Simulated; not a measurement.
# The gap of LiCl (Fm-3m): a ladder of methods and an error budget, part 2 of 2

Wanted: the gap of LiCl (Fm-3m) by functionals, hybrids and G0W0, carried to the basis limit, with what remains uncertain.

Density functionals, hybrids, G0W0, plane waves, PAW. Known limits of the many-body steps: not at the basis limit; coarse k mesh.

So far. Step 11 (G0W0, 6×6×6 mesh, 218 empty bands, screening to 200 eV …): Against the run with 6×6×6 mesh, 101 empty bands, screening to 120 eV, PAW set soft_1 files, the gap moves by +0.12 eV. Step 12 (G0W0@PBE, 4×4×4 mesh, 101 empty bands, screening to 120 …): Against the run with 6×6×6 mesh, 101 empty bands, screening to 120 eV, PAW set soft_1 files, the gap moves by +0.0004 eV.

In doubt: masses and optical values from hybrid runs of this build are listed as unsure (steps 13, 16), which bears on the screening that GW takes from such a start.

## (13) G0W0@HSE06, 6×6×6 mesh, 101 empty bands, screening to 120 eV, PAW set soft_1 files

The same correction from a different start measures what one shot leaves open.

This step: G0W0 on HSE06, plane waves, PAW; PAW set soft_1.

input.yaml

```yaml
crystal:
  lattice:
    - [0.0, 2.5715, 2.5715]
    - [2.5715, 0.0, 2.5715]
    - [2.5715, 2.5715, 0.0]
  atoms:
    - { symbol: Li, position: [0.0, 0.0, 0.0] }
    - { symbol: Cl, position: [0.5, 0.5, 0.5] }
kpoints:
  mp_grid: { grid: [6, 6, 6] }
hamiltonian:
  xc: hse06
  pseudopotentials: { kind: paw, paw: { folder: soft_1 } }
scf:
  occupations: { method: fixed }
gw:
  n_empty_bands: 101
  ecut_chi: 120
  qp_bands: [v2, c2]
  qp_kpoints: band_edges
  screening: { model: contour_deformation }
```

Started as:

```console
dft run input.yaml --threads 24 --pin off --max-ram 82944MiB --backend cuda --events-out ev --progress --plain --runs-dir out --devices 1 --max-vram 78GiB
```

Run time: 6.4 s. Hardware: 1 × NVIDIA GB200 (shared by 2 runs) with 24 threads of Arm Neoverse V2, shared host; peak memory 1.3 GiB; 26 s of CPU time.

Numbers from this step:

```yaml
bands_summed: 106
rpa_eps_infinity_on_this_mesh_eigenvalues: 2.471, 2.471, 2.471
plane_waves_in_the_screening_matrix: 113
g0w0_gap_on_the_mesh: 9.336 eV
k_of_the_valence_top: 0, 0, 0
k_of_the_conduction_bottom: 0, 0, 0
starting_gap_on_the_mesh: 7.677 eV
least_direct_g0w0_gap_on_the_computed_points: 9.336 eV
```

Against the run with 6×6×6 mesh, 101 empty bands, screening to 120 eV, PAW set soft_1 files on PBE, the gap moves by +0.62 eV, while the start moved by +1.39 eV.

## (14) G0W0@PBE, 6×6×6 mesh, 101 empty bands, screening to 120 eV, plasmon pole, PAW set soft_1 files

A plasmon pole stands in for the full frequency dependence of the screening; this run shows what that costs in accuracy.

This step: G0W0 on PBE, plane waves, PAW; PAW set soft_1.

Edit input.yaml of step 13 so:

```diff
@@ -11,3 +11,3 @@
 hamiltonian:
-  xc: hse06
+  xc: pbe
   pseudopotentials: { kind: paw, paw: { folder: soft_1 } }
@@ -20,2 +20,2 @@
   qp_kpoints: band_edges
-  screening: { model: contour_deformation }
+  screening: { model: godby_needs }
```

The job ended after 2.8 s (1 × NVIDIA GB200 (shared by 2 runs) with 24 threads; peak memory 1.2 GiB).

Numbers from this step:

```
bands summed                                 : 106
plasmon-pole fit frequency                   : 20.14 eV
RPA ε∞ on this mesh (eigenvalues)            : 2.751, 2.751, 2.751
plane waves in the screening matrix          : 113
G0W0 gap on the mesh                         : 8.684 eV
k of the valence top                         : 0, 0, 0
k of the conduction bottom                   : 0, 0, 0
starting gap on the mesh                     : 6.287 eV
least direct G0W0 gap on the computed points : 8.684 eV
```

Against the run with 6×6×6 mesh, 101 empty bands, screening to 120 eV, PAW set soft_1 files, the gap moves by −0.03 eV.

## (15) G0W0@PBE, 6×6×6 mesh, 101 empty bands, screening to 120 eV, hard PAW files

Other atomic data (hard PAW) test the pseudisation: the cutoff goes from 420 to 780 eV, with the same valence electrons.

This step: G0W0 on PBE, plane waves, PAW.

input.yaml, the sections that differ from step 14:

```yaml
hamiltonian:
  xc: pbe
  pseudopotentials: { kind: paw, source: dft }
gw:
  n_empty_bands: 101
  ecut_chi: 120
  qp_bands: [v2, c2]
  qp_kpoints: band_edges
  screening: { model: contour_deformation }
# crystal, kpoints, scf: as in step 14
```

Elapsed: 3.7 s, on 1 × NVIDIA GB200 (shared by 2 runs) with 24 threads; peak memory 1.2 GiB; 14 s of CPU time.

This step gave:

* bands summed: 106
* RPA ε∞ on this mesh (eigenvalues): 2.752, 2.752, 2.752
* plane waves in the screening matrix: 113
* G0W0 gap on the mesh: 8.710 eV
* k of the valence top: 0, 0, 0
* k of the conduction bottom: 0, 0, 0
* starting gap on the mesh: 6.282 eV
* least direct G0W0 gap on the computed points: 8.710 eV

Against the run with 6×6×6 mesh, 101 empty bands, screening to 120 eV, PAW set soft_1 files, the gap moves by −0.002 eV.

## (16) G0W0@PBE0, 6×6×6 mesh, 101 empty bands, screening to 120 eV, PAW set soft_1 files

This step: G0W0 on PBE0, plane waves, PAW; PAW set soft_1.

Edit input.yaml of step 15 so:

```diff
@@ -11,4 +11,4 @@
 hamiltonian:
-  xc: pbe
-  pseudopotentials: { kind: paw, source: dft }
+  xc: pbe0
+  pseudopotentials: { kind: paw, paw: { folder: soft_1 } }
 scf:
```

The job ended after 6.6 s (1 × NVIDIA GB200 (shared by 2 runs) with 24 threads; peak memory 1.3 GiB).

This step gave:

| Quantity | Value |
| --- | --- |
| bands summed | 106 |
| RPA ε∞ on this mesh (eigenvalues) | 2.392, 2.392, 2.392 |
| plane waves in the screening matrix | 113 |
| G0W0 gap on the mesh | 9.542 eV |
| k of the valence top | 0, 0, 0 |
| k of the conduction bottom | 0, 0, 0 |
| starting gap on the mesh | 8.395 eV |
| least direct G0W0 gap on the computed points | 9.542 eV |

Against the run with 6×6×6 mesh, 101 empty bands, screening to 120 eV, PAW set soft_1 files on HSE06, the gap moves by +0.21 eV, while the start moved by +0.72 eV.

## (17) The ladder

Times are wall times on 1 × NVIDIA GB200 (shared by 2 runs) with 24 threads of Arm Neoverse V2, shared host, good to a factor of about two. G0W0 rows are gaps on the mesh, lowered by the amount that the mesh misses the start's edges, a rough step that assumes the same correction there.

```tsv
level	gap (eV)	least direct gap (eV)	time
PBE	6.28	6.29	0.97 s
LDA	5.94	5.94	0.98 s
r2SCAN	7.18	7.18	1.1 s
HSE06	7.67	7.68	2.6 s
PBE0	8.39	8.39	2.8 s
DDH-PBE0	9.15	9.16	3.3 s
G0W0@PBE (35 empty bands)	8.49	-	2.6 s
G0W0@PBE (101 empty bands)	8.71	-	2.6 s
G0W0@PBE (218 empty bands)	8.83	-	2.8 s
G0W0@PBE (101 empty bands, 4×4×4)	8.71	-	1.5 s
G0W0@HSE06 (101 empty bands)	9.33	-	6.4 s
G0W0@PBE (101 empty bands, plasmon pole)	8.68	-	2.8 s
G0W0@PBE (101 empty bands, hard PAW)	8.71	-	3.7 s
G0W0@PBE0 (101 empty bands)	9.54	-	6.6 s
```

## (18) Adding up the best estimate

```tsv
term	eV	running total (eV)
G0W0 on the mesh, top rung	8.836	8.836
to the limit, by a line in one over the bands through the two top rungs	+0.112	8.949
```

Changes that are not added in, each against a run with equal bands and cutoff:

```tsv
change	eV
the coarser 4×4×4 mesh (change of the correction alone)	+0.003
start HSE06	+0.62
plasmon pole in place of full frequency	−0.03
hard PAW files	−0.002
start PBE0	+0.83
```

## (19) What came out

```
PBE gap                     : 6.28 eV, indirect (only 3 meV under the direct gap)
HSE06                       : 7.67 eV
PBE0                        : 8.39 eV
DDH-PBE0                    : 9.15 eV
G0W0, top rung on the mesh  : 8.84 eV
best estimate, G0W0@PBE     : 8.95 eV
GW settings of the top rung : 6×6×6 mesh, 218 empty bands, screening to 200 eV, PAW set soft_1 files
known limits                : one-shot GW, static lattice
```

**Reading.** The best estimate for G0W0@PBE is 8.95 eV, direct on the mesh, against 6.28 eV at the start. The pair of rungs below gives a limit −0.10 eV away. Of the changes left open the largest, +0.83 eV, comes from starting at PBE0. Among the functionals DDH-PBE0 comes nearest: +0.21 eV from the estimate. The RPA ε∞ on the GW mesh averages 2.7 against 2.9 from perturbation theory, which takes a denser mesh of its own and holds the xc response as well. All runs took 42 s, 69 % of it in G0W0.

[Paths, hosts, dates, memory and timing lines, banners, echoed tables and standing remarks are left out of the program output.]

[Logs are printed without paths, hosts, clocks, repeated set-up lines and the standing remarks that a program may print on its own settings, such as how far it seeks lower states.]

[Runs of the session that timed out or met a known fault of the program may be left out.]

[Cells called generated may have been cut or substituted from an entry of the Crystallography Open Database or the Materials Project.]

[Hosts, paths, dates, database ids (printed as entryN), source tags and the programs' standing remarks are cut or masked in the printed files.]
